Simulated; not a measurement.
# SiO2(100) slab with Cu (78 atoms): taking the cell apart, part 2 of 3

Aim: the interaction energy between the two parts of SiO2(100) slab with Cu (78 atoms) and its distance dependence.

Kohn-Sham DFT, PBE+D4, PAW (set soft_2), plane waves.

The cell: 24 Si, 48 O and 6 Cu. The main run has no spin polarisation. 24 of the 78 atoms are held fixed where they were built.

So far. Step 2 (Single point at the start): The r.m.s. force at the start is 2.1 eV/Å. Step 3 (Relaxation): The relaxation converged after 35 steps, 25.8 eV below its start, with a largest force component of 0.042 eV/Å on the free atoms.

**4. Single point at the relaxed geometry**

One more single point at the end of the walk gives the fuller output and checks the residual forces.

input.yaml reads:

```yaml
crystal:
  lattice:
    - [15.48, 0.0, 0.0]
    - [0.0, 8.36, 0.0]
    - [0.0, 0.0, 23.033]
  atoms:
    - { symbol: Si, position: [0.08538, 0.00185, 0.30347] }
    - { symbol: Si, position: [0.2513, 0.49951, 0.39484] }
    - { symbol: Si, position: [0.24961, 0.00248, 0.30294] }
    - { symbol: Si, position: [0.08376, 0.49804, 0.39488] }
    - { symbol: O, position: [0.9999, 0.89826, 0.25964] }
    - { symbol: O, position: [0.00174, 0.10877, 0.34642] }
    [... 66 atom lines left out ...]
    - { symbol: Cu, position: [0.31221, 0.48286, 0.74117] }
    - { symbol: Cu, position: [0.91676, 0.60745, 0.6871] }
    - { symbol: Cu, position: [0.58733, 0.34335, 0.66703] }
    - { symbol: Cu, position: [0.44192, 0.42329, 0.68506] }
    - { symbol: Cu, position: [0.1816, 0.5493, 0.69489] }
    - { symbol: Cu, position: [0.04341, 0.5952, 0.74029] }
kpoints:
  mp_grid: { grid: [1, 2, 1] }
hamiltonian:
  xc: pbe
  dispersion: d4
scf:
  occupations: { method: fermi_dirac, width: 0.05 }
output:
  forces: true
  populations: true
  dos:
    method: { smearing: { sigma: 0.08 } }
    de: 0.1
    projected:
      site_lists:
        Cu: [Cu]
        O: [O]
        Si: [Si]
        slab: [0, 1, 2, 3, 4, 5, 6, 7, 8, 9, 10, 11, 12, 13, 14, 15, 16, 17, 18, 19, 20, 21, 22, 23, 24, 25, 26, 27, 28, 29, 30, 31, 32, 33, 34, 35, 36, 37, 38, 39, 40, 41, 42, 43, 44, 45, 46, 47, 48, 49, 50, 51, 52, 53, 54, 55, 56, 57, 58, 59, 60, 61, 62, 63, 64, 65, 66, 67, 68, 69, 70, 71]
        Cu_adsorbates: [72, 73, 74, 75, 76, 77]
  eigenvalues: true
  write_density: true
  write_potential: true
  volumetric_format: npy
  elf: true
```

The run is started by

```console
dft run input.yaml --threads 8 --pin off --max-ram 15872MiB --backend cpu --events-out ev --progress --plain --runs-dir out
```

Numbers of over 12 decimals in the logs are rounded to 6 here.

The log of the run:

```text
[...]
Crystal: 78 atoms, lattice volume = 2980.765 Å³
Basis set: ecut = 420 eV, 58201 PW (Γ), exchange–correlation on 216×120×320 points (8 copies of the dense FFT grid, shifted against one another)
Bands: 327, of which v1, the nominal top of the filled ones, is band 249 counted from 1 (248 counted from 0)
Symmetry: 1 space group operations
[...]
k-points: 2
[...]
SCF iter   1: F=—  HF=-82279.623463 eV  |F-HF|=—  |Δ(HF+E_count)|=         —  Δρ=3.40e-3  dr2=4.90e-1  ethr=1.77e-3  ⟨swp⟩=8.5  Hψ=3419  notcnv=0  defer=50
[...]
SCF iter  14: F=-82279.516740 eV  HF=-82279.516740 eV  |F-HF|=2.28e-8  |Δ(HF+E_count)|=   1.77e-8  Δρ=1.18e-6  dr2=3.46e-8  ethr=2.01e-11  ⟨swp⟩=10.0  Hψ=3804  notcnv=0
SCF 1 converged in 14 iterations: F = -82279.516740 eV  dr2 = 3.46e-8
[...]
WARN: The output density's exchange-correlation potential varies sharply where the density is thin. Do not read a vacuum level from v_tot or v_xc, or from such a field of the output density. On a cell that repeats whose density bears no net charge and no dipole along the vacuum's axis use v_es (v_loc + v_h of the components); [...]
SCF converged after 14 iterations
Free energy (F): -82279.516740 eV
[...]
Internal energy: -82279.514376 eV  (E = F + TS)
E sigma→0 (E₀):  -82279.515558 eV
Entropy (-TS):   -0.002365 eV (-0.030 meV/atom)
Fermi energy:    -1.040793 eV
[...]
--- Forces (eV/Å), atoms counted from 1 ---
  atom   1  Si    -0.78106145     0.04715747     0.20958059
  atom   2  Si    -0.00091201     0.00099285     0.00000120
  atom   3  Si     0.00235817    -0.01948088     0.60021718
  atom   4  Si    -0.00888009     0.00342860    -0.00270346
  atom   5  O      0.05700650     2.53543435     3.49125099
  atom   6  O     -0.07802753    -3.03010050    -3.34056120
  atom   7  O      0.00485294    -0.00234826    -0.00236005
  atom   8  O     -0.14128335    -0.73443495    -0.13606549
  atom   9  O      0.12090842     0.81309114     0.13817028
  atom  10  O     -0.00171573     0.00411550     0.00086722
  atom  11  O      0.30758976     3.18767121    -3.79540882
  atom  12  O      0.24355417    -3.24392671     3.45241135
  atom  13  Si    -0.00632104     0.00058428    -0.00390230
  atom  14  Si    -0.00902151    -0.01176700     0.02506943
[...]
atom  77  Cu    -0.01694855     0.01080690     0.01397214
  atom  78  Cu     0.00660857     0.00252278    -0.00576161
  max |Σ_I F_I| component: 1.37e-4 eV/Å
--- Band table (eV) ---
[...]
--- Löwdin populations: 78 sites ---
  site symbol       q [e]
     0     Si      2.4209
     1     Si      2.2893
     2     Si      2.4465
[...]
77     Cu     19.0504
  spilling = 0.012306 (of n_electrons = 498.000000)
```

Run time: 62 s. Hardware: 8 threads of Arm Neoverse V2, shared host; peak memory 8.8 GiB.

The program notes that the exchange-correlation potential is rough where the density is thin.

The longest force on a free atom is 0.054 eV/Å; the force values below include the held atoms.

The run gave:

- free energy: -82279.5167 eV
- free energy per atom: -1054.8656 eV/atom
- SCF cycles: 14
- r.m.s. force component: 1.073 eV/Å
- longest force: 5.243 eV/Å
- Fermi energy: -1.041 eV
- gap (highest filled to lowest empty level): 0.6182 eV
- potential in mid-vacuum, over the Fermi level: 4.862 eV
- potential 4.5 Å over the upper face: 4.844 eV
- potential 4.5 Å under the lower face: 4.879 eV
- spilling of the projection: 0.01231

Neighbours are counted within 2.16 Å (O-Si), 2.38 Å (O-Cu), cutoffs set anew for this text.

Length of the force by element and coordination:

```csv
element,coordination,atoms,mean length of the force (eV/Å),spread,least,most
Cu,all,6,0.0162,0.0085,0.0082,0.03
Cu,0,3,0.0115,0.0039,0.0084,0.017
Cu,1,3,0.0209,0.0092,0.0082,0.03
O,all,48,1.27,1.95,0.0028,5.24
O,2,46,1.33,1.98,0.0028,5.24
O,3,2,0.0127,0.0029,0.0099,0.0156
Si,all,24,0.292,0.533,0.0013,1.96
Si,3,1,0.0325,0,0.0325,0.0325
Si,4,23,0.303,0.542,0.0013,1.96
```

Löwdin charges by element and coordination (they lack the spilled electrons, 0.079 e an atom on average):

```csv
element,coordination,atoms,mean charge (e),spread,least,most
Cu,all,6,0.214,0.232,-0.104,0.573
Cu,0,3,0.026,0.147,-0.104,0.232
Cu,1,3,0.401,0.122,0.296,0.573
O,all,48,-0.729,0.0403,-0.877,-0.658
O,2,46,-0.727,0.0398,-0.877,-0.658
O,3,2,-0.780,0.0046,-0.785,-0.775
Si,all,24,1.66,0.116,1.20,1.74
Si,3,1,1.20,0,1.20,1.20
Si,4,23,1.68,0.068,1.55,1.74
```

By region:

```csv
region,atoms,mean length of the force (eV/Å)
slab,72,0.945
Cu adsorbates,6,0.016
```

Density of states as counts of states in windows of 1 eV (from the Fermi level), total and the larger projections:

```csv
from (eV),to (eV),total,slab,O p,Si p,Cu adsorbates,Cu d,Si s
-10,-9,16.5,16.3,9.6,0.1,0.0,0.0,5.7
-9,-8,9.8,9.6,5.6,0.2,0.1,0.0,2.2
-8,-7,43.0,42.1,29.6,7.2,0.2,0.1,2.3
-7,-6,56.3,55.1,43.0,8.6,0.2,0.1,0.4
-6,-5,30.0,28.9,24.5,3.7,0.4,0.3,0.1
-5,-4,53.1,51.3,48.7,2.0,0.5,0.3,0.0
-4,-3,66.9,63.5,62.5,0.4,2.4,2.0,0.1
-3,-2,15.0,8.8,8.6,0.1,6.1,5.0,0.0
-2,-1,29.9,1.7,1.4,0.2,28.0,26.9,0.1
-1,0,27.6,0.8,0.5,0.1,26.7,24.4,0.1
0,1,4.0,2.2,0.7,0.1,1.4,0.3,1.2
1,2,10.0,8.2,2.3,0.4,0.7,0.1,4.5
2,3,17.8,13.3,3.8,2.2,1.7,0.2,5.9
3,4,26.3,19.5,4.0,10.8,1.2,0.1,3.0
4,5,43.1,32.9,5.4,22.3,0.4,0.1,2.2
```

The curve was stored every 0.100 eV, coarse against its broadening of 0.08 eV, so these counts are rough.

Between -26 and -10 eV lie 102 more states.

The stored curve holds about 450 of the 498 electrons; the rest, give or take the few that broadening carries across the Fermi level, lie in deeper levels below its range.

The levels nearest the highest filled one (over half full), pooled over k-points and spins:

```csv
level less the highest filled one (eV),occupation
-0.151,2
-0.150,2
-0.114,2
-0.114,2
-0.0024,2.00
0,2.00
0.618,0.006
0.838,0
1.08,0
1.08,0
1.50,0
1.52,0
```

Planar average of the electrostatic potential energy along the normal, with the Fermi level as zero, after a running mean with a triangular window 4 Å wide at its base:

```csv
height (Å),potential energy (eV)
0.0,4.86
0.7,4.87
1.3,4.88
2.0,4.89
2.6,4.89
3.3,4.88
3.9,4.74
4.6,4.04
5.2,2.93
5.9,1.02
6.5,-0.49
7.2,-1.89
7.9,-2.58
8.5,-2.72
9.2,-2.54
9.8,-2.37
10.5,-2.32
11.1,-2.50
11.8,-2.72
12.4,-2.66
13.1,-1.91
13.7,-0.96
14.4,0.45
15.0,1.31
15.7,1.97
16.4,2.49
17.0,2.97
17.7,3.71
18.3,4.23
19.0,4.62
19.6,4.77
20.3,4.82
20.9,4.84
21.6,4.85
22.2,4.85
22.9,4.86
```

Valence density in the cb plane at fractional x = 0.432, with atoms of Si and O and Cu within 0.2 Å of it. It is the smooth field of the valence electrons, not physical close to the nuclei.

Ten steps, logarithmic in the rise over the least value, from '0' (0 e/Å³) to '9' (41 e/Å³), each cell a mean:
```
00000000000000001110000001000100000000000000
00000000000000011110000001111000000000000000
00000000000000000110000000000000000000000000
00000000000000000000000000000000000000000000
00000000000000000000000000000000000000000000
00000000000000000000000000000000011000000000
00000000000000000000000000000000133210000000
00000000000000000000000000000001255420000000
00000000000000000000011100000001355420000000
00000000000000000000011100000001233210000000
00000000000000000001001100000011111101232100
00000000000000000001100000000233211002686300
00000000000000000001110000001344210002798410
00000000000000000001100000001344210002576300
00000000000000000000000000000122100000232100
00000000000000000000000000000010000000000000
00000000000000000000000000000000000000000000
00000000000000000000000000000000000000000000
00000000000000000000000000000000000000000000
00000000000011110000000000000000000000000000
00000000000011110000000001101100000000000000
00000000000001100100000001000100000000000000
```
Columns run along c (16.0 Å, from fractional 0.06 to 0.76 of the cell), rows up along b (8.4 Å). Atoms in or near the plane, at fractional coordinates: Si at (0.49, 0.00), O at (0.60, 0.63), Cu at (0.69, 0.42).

ELF in the cb plane at fractional x = 0.432, with atoms of Si and O and Cu within 0.2 Å of it. It is the smooth field of the valence electrons, not physical close to the nuclei.

Values, 12 rows by 16 columns, each cell a mean:
```
0.00 0.00 0.00 0.01 0.18 0.32 0.57 0.14 0.11 0.26 0.25 0.11 0.00 0.00 0.00 0.00
0.00 0.00 0.00 0.01 0.08 0.29 0.47 0.16 0.08 0.23 0.22 0.07 0.01 0.02 0.00 0.00
0.00 0.00 0.00 0.01 0.02 0.05 0.12 0.03 0.01 0.03 0.03 0.07 0.40 0.25 0.01 0.01
0.00 0.00 0.00 0.00 0.00 0.00 0.01 0.04 0.14 0.04 0.01 0.42 0.83 0.53 0.02 0.05
0.00 0.00 0.00 0.00 0.00 0.01 0.08 0.23 0.47 0.15 0.05 0.52 0.68 0.48 0.09 0.14
0.00 0.00 0.00 0.00 0.00 0.01 0.16 0.20 0.45 0.11 0.25 0.37 0.57 0.20 0.17 0.19
0.00 0.00 0.00 0.00 0.00 0.03 0.34 0.42 0.18 0.05 0.60 0.71 0.25 0.20 0.51 0.19
0.00 0.00 0.00 0.00 0.00 0.03 0.31 0.39 0.11 0.04 0.65 0.77 0.23 0.19 0.33 0.18
0.00 0.00 0.00 0.03 0.06 0.02 0.07 0.09 0.01 0.01 0.29 0.48 0.08 0.14 0.18 0.17
0.00 0.00 0.01 0.10 0.28 0.14 0.03 0.01 0.03 0.06 0.04 0.03 0.01 0.07 0.13 0.09
0.00 0.00 0.01 0.14 0.49 0.46 0.17 0.02 0.10 0.28 0.24 0.09 0.00 0.01 0.04 0.02
0.00 0.00 0.00 0.07 0.42 0.35 0.28 0.04 0.10 0.24 0.23 0.11 0.01 0.00 0.00 0.00
```
Columns run along c (16.0 Å, from fractional 0.06 to 0.76 of the cell), rows up along b (8.4 Å). Atoms in or near the plane, at fractional coordinates: Si at (0.49, 0.00), O at (0.60, 0.63), Cu at (0.69, 0.42).

Filled and empty levels are parted by 0.618 eV on the run's k-points; the mesh holds the band edges only if they fold onto it, so the gap at this level can be narrower or closed, and states at the surface or the caps may set it. Mean Löwdin charges: Cu +0.21, O -0.73, Si +1.66 e (they miss 1.2 % of the electrons, so they add up to more than the cell's charge). The largest share in the top eV of filled states is Cu d (90 % of the projected weight), and in the lowest eV of empty states Si s (40 % of the projected weight). The potential stands 5.17 eV above the highest filled level over the upper face and 5.21 eV under the lower one, a reading of the ionisation potential at this level on the run's k-points, but a rough one: there is no dipole correction, and the values are taken inside the vacuum, not at the faces.

**5. The lower part alone**

The lower part (slab) is solved alone, atoms held, in the same cell.

input.yaml reads:

```yaml
crystal:
  lattice:
    - [15.48, 0.0, 0.0]
    - [0.0, 8.36, 0.0]
    - [0.0, 0.0, 23.033]
  atoms:
    - { symbol: Si, position: [0.08538, 0.00185, 0.30347] }
    - { symbol: Si, position: [0.2513, 0.49951, 0.39484] }
    - { symbol: Si, position: [0.24961, 0.00248, 0.30294] }
    - { symbol: Si, position: [0.08376, 0.49804, 0.39488] }
    - { symbol: O, position: [0.9999, 0.89826, 0.25964] }
    - { symbol: O, position: [0.00174, 0.10877, 0.34642] }
    [... 60 atom lines left out ...]
    - { symbol: O, position: [0.70742, 0.33498, 0.64967] }
    - { symbol: O, position: [0.6327, 0.53543, 0.57433] }
    - { symbol: O, position: [0.80539, 0.4072, 0.54733] }
    - { symbol: O, position: [0.82226, 0.58137, 0.62575] }
    - { symbol: O, position: [0.84771, 0.89955, 0.5282] }
    - { symbol: O, position: [0.84966, 0.09541, 0.45751] }
kpoints:
  mp_grid: { grid: [1, 2, 1] }
hamiltonian:
  xc: pbe
  dispersion: d4
scf:
  occupations: { method: fermi_dirac, width: 0.05 }
output:
  forces: true
  eigenvalues: true
  write_density: true
  write_potential: true
  volumetric_format: npy
```

The log of the run:

```text
[...]
Crystal: 72 atoms, lattice volume = 2980.765 Å³
Basis set: ecut = 420 eV, 58201 PW (Γ), exchange–correlation on 216×120×320 points (8 copies of the dense FFT grid, shifted against one another)
Bands: 264, of which v1, the nominal top of the filled ones, is band 192 counted from 1 (191 counted from 0)
Symmetry: 1 space group operations
[...]
k-points: 2
[...]
SCF iter   1: F=—  HF=-42533.429791 eV  |F-HF|=—  |Δ(HF+E_count)|=         —  Δρ=4.50e-3  dr2=1.34e0  ethr=1.77e-3  ⟨swp⟩=7.0  Hψ=2534  notcnv=0  defer=84
[...]
SCF iter  18: F=-42533.289993 eV  HF=-42533.289991 eV  |F-HF|=1.31e-6  |Δ(HF+E_count)|=   1.66e-6  Δρ=1.65e-6  dr2=8.56e-8  ethr=2.60e-11  ⟨swp⟩=26.5  Hψ=5658  notcnv=0
SCF 1 converged in 18 iterations: F = -42533.289993 eV  dr2 = 8.56e-8
[...]
SCF converged after 18 iterations
Free energy (F): -42533.289993 eV
[...]
Internal energy: -42533.241842 eV  (E = F + TS)
E sigma→0 (E₀):  -42533.265917 eV
Entropy (-TS):   -0.048151 eV (-0.669 meV/atom)
Fermi energy:    -3.683120 eV
[...]
--- Forces (eV/Å), atoms counted from 1 ---
  atom   1  Si    -0.81968334     0.04886901     0.19985532
  atom   2  Si    -0.23250281     0.04011426    -0.04332416
  atom   3  Si    -0.06268543    -0.02424276     0.56619164
  atom   4  Si    -0.09989595    -0.01373495     0.07906762
  atom   5  O      0.06130419     2.53541212     3.49847593
  atom   6  O     -0.07242942    -3.02937701    -3.34396764
  atom   7  O      0.00770205     0.00077412    -0.05608609
  atom   8  O     -0.12906413    -0.71992125    -0.15613815
  atom   9  O      0.19539271     0.80686569     0.13226660
  atom  10  O      0.09980031     0.01051764    -0.02775303
  atom  11  O      0.33679509     3.18511359    -3.79018694
  atom  12  O      0.26836307    -3.24489478     3.46506800
  atom  13  Si    -0.15810368     0.00915429     0.08070890
  atom  14  Si    -1.52611516     0.29178324     0.97859110
[...]
atom  71  O     -0.07772388     0.03338343    -0.07630415
  atom  72  O     -0.06365056     0.02013223    -0.06080492
  max |Σ_I F_I| component: 4.79e-5 eV/Å
--- Band table (eV) ---
[...]
```

Run time: 39 s. Hardware: 8 threads; peak memory 7.4 GiB.

**6. The upper part alone**

The upper part (Cu adsorbates) is solved alone in the same way, with spin, in case cut bonds leave unpaired electrons.

input.yaml, the sections that differ from step 5:

```yaml
crystal:
  lattice:
    - [15.48, 0.0, 0.0]
    - [0.0, 8.36, 0.0]
    - [0.0, 0.0, 23.033]
  atoms:
    - { symbol: Cu, position: [0.31221, 0.48286, 0.74117], spin: 1.0 }
    - { symbol: Cu, position: [0.91676, 0.60745, 0.6871], spin: 1.0 }
    - { symbol: Cu, position: [0.58733, 0.34335, 0.66703], spin: 1.0 }
    - { symbol: Cu, position: [0.44192, 0.42329, 0.68506], spin: 1.0 }
    - { symbol: Cu, position: [0.1816, 0.5493, 0.69489], spin: 1.0 }
    - { symbol: Cu, position: [0.04341, 0.5952, 0.74029], spin: 1.0 }
magnetization:
  spin_polarized: true
scf:
  occupations: { method: fermi_dirac, width: 0.05 }
  lower_state_search: "off"
# kpoints, hamiltonian, output: as in step 5
```

The log of the run:

```text
[...]
Crystal: 6 atoms, lattice volume = 2980.765 Å³
Basis set: ecut = 420 eV, 58201 PW (Γ), exchange–correlation on 216×120×320 points (8 copies of the dense FFT grid, shifted against one another)
Bands: 72, of which v1, the nominal top of the filled ones, is band 57 counted from 1 (56 counted from 0)
Symmetry: 1 space group operations
[...]
k-points: 2
[...]
Starting moments: Σ|m| = 6 μB on 6 of 6 sites
[...]
SCF iter   1: F=—  HF=-39738.996282 eV  |F-HF|=—  |Δ(HF+E_count)|=         —  Δρ=2.50e-2 (↑2.50e-2 ↓8.13e-3)  dr2=1.04e1  dr2_m=6.01e0  M=1.577 μB ∫|m|=2.165 μB  β_m=0.30  ethr=3.10e-3  ⟨swp⟩=14.8  Hψ=1751  notcnv=0  defer=1
[...]
spin=Collinear: Resta preconditioning applied to the charge; magnetization (m = ρ↑ − ρ↓) channel mixes plain (no charge-response kernel on spin).
SCF iter   2: F=—  HF=-39739.131508 eV  |F-HF|=—  |Δ(HF+E_count)|=   1.35e-1  Δρ=2.20e-2 (↑1.08e-2 ↓2.20e-2)  dr2=3.88e0  dr2_m=7.09e0  M=0.008 μB ∫|m|=0.713 μB  β_m=0.30  ethr=3.10e-3  ⟨swp⟩=3.0  Hψ=598  notcnv=0  defer=24
SCF iter   3: F=—  HF=-39738.515801 eV  |F-HF|=—  |Δ(HF+E_count)|=   6.16e-1  Δρ=1.16e-2 (↑1.16e-2 ↓1.09e-2)  dr2=4.39e-1  dr2_m=3.40e0  M=0.016 μB ∫|m|=0.765 μB  β_m=0.30  ethr=3.10e-3  ⟨swp⟩=3.0  Hψ=505  notcnv=0  defer=28
[...]
SCF iter   7: F=—  HF=-39738.799126 eV  |F-HF|=—  |Δ(HF+E_count)|=   3.67e-2  Δρ=3.61e-3 (↑3.14e-3 ↓3.61e-3)  dr2=8.71e-3  dr2_m=3.11e-1  M=0.002 μB ∫|m|=0.318 μB  β_m=0.30  ethr=1.76e-5  ⟨swp⟩=2.0  Hψ=412  notcnv=0  defer=21
[...]
spin-set hold released at iteration 7 (site moments contracting): the magnetisation degrees of freedom join the quasi-Newton model from the next iteration; the mixer history was flushed
SCF iter   8: F=—  HF=-39738.816557 eV  |F-HF|=—  |Δ(HF+E_count)|=   1.74e-2  Δρ=2.62e-3 (↑2.62e-3 ↓2.39e-3)  dr2=2.58e-3  dr2_m=1.71e-1  M=0.002 μB ∫|m|=0.262 μB  β_m=0.65  ethr=7.64e-6  ⟨swp⟩=2.0  Hψ=444  notcnv=0  defer=21
SCF iter   9: F=—  HF=-39738.956672 eV  |F-HF|=—  |Δ(HF+E_count)|=   1.40e-1  Δρ=3.00e-3 (↑2.29e-3 ↓3.00e-3)  dr2=6.22e-1  dr2_m=4.53e-3  M=-0.000 μB ∫|m|=0.066 μB  β_m=0.42  ethr=2.27e-6  ⟨swp⟩=4.2  Hψ=725  notcnv=0  defer=21  recentre
[...]
SCF iter  23: F=-39738.839693 eV  HF=-39738.839693 eV  |F-HF|=1.48e-9  |Δ(HF+E_count)|=  4.37e-10  Δρ=1.66e-7 (↑1.66e-7 ↓1.24e-7)  dr2=1.57e-9  dr2_m=1.88e-10  M=-0.000 μB ∫|m|=0.000 μB  β_m=0.51  ethr=2.55e-12  ⟨swp⟩=6.0  Hψ=1448  notcnv=0
SCF iter  24: F=-39738.839693 eV  HF=-39738.839693 eV  |F-HF|=2.62e-10  |Δ(HF+E_count)|=   1.51e-9  Δρ=1.41e-7 (↑1.41e-7 ↓1.07e-7)  dr2=1.36e-9  dr2_m=7.63e-11  M=-0.000 μB ∫|m|=0.000 μB  ethr=1.37e-12  ⟨swp⟩=6.5  Hψ=1429  notcnv=0
WARN: the starting moments were not kept: the SCF closed with an absolute magnetisation of 1.9e-5 μB, where they sum to 6 μB in size (6 sites). That is at most 0.1 of that sum. Measured as dr2_m measures the in/out step, that magnetisation stands 3.8e-11 eV from none, [...]
SCF 1 converged in 24 iterations: F = -39738.839693 eV  dr2 = 1.36e-9
[...]
SCF converged after 24 iterations
Magnetization: -0.0000 μB (57.0000 up, 57.0000 down)
Absolute magnetization: 0.0000 μB (∫|ρ↑−ρ↓|, with the PAW one-centre terms)
[...]
Per-site moments (μB) at R_I (Å): [(3.86385776636425e-7, 0.970265), (4.0311265644354744e-7, 0.954574), (5.392332097023699e-7, 0.983607), (1.953931820292205e-6, 0.983607), (-8.292314234122898e-9, 0.970265), (1.0350272488517954e-6, 0.954574)]
Free energy (F): -39738.839693 eV
[...]
Internal energy: -39738.838305 eV  (E = F + TS)
E sigma→0 (E₀):  -39738.838999 eV
Entropy (-TS):   -0.001388 eV (-0.231 meV/atom)
Fermi energy:    -3.934917 eV
[...]
Σ components = -39738.839693   (vs F -39738.839693, Δ=0.00e0)
--- Forces (eV/Å), atoms counted from 1 ---
  atom   1  Cu     0.00504036     0.00363523    -0.36523792
  atom   2  Cu     0.43569643    -0.03775579     0.21592150
  atom   3  Cu    -0.65961904     0.21319581     0.22255965
  atom   4  Cu     0.08801676    -0.02714347    -0.01515470
  atom   5  Cu    -0.00028715    -0.06707474     0.33615178
  atom   6  Cu     0.13115641    -0.08485941    -0.39425314
  max |Σ_I F_I| component: 1.28e-5 eV/Å
--- Band table (eV) ---
[...]
```

The job ended after 27 s (8 threads; peak memory 4.2 GiB; 3.3 min of CPU time).

The program notes that starting moments were not kept.

The whole (-82279.517 eV) less the lower (-42533.290 eV) and the upper part (-39738.840 eV) leaves -7.387 eV.

(Continued in part 3 of 3.)

[Logs are printed without paths, hosts, clocks, repeated set-up lines and the standing remarks that a program may print on its own settings, such as how far it seeks lower states.]

[Hosts, paths, dates, database ids (printed as entryN), source tags and the programs' standing remarks are cut or masked in the printed files.]
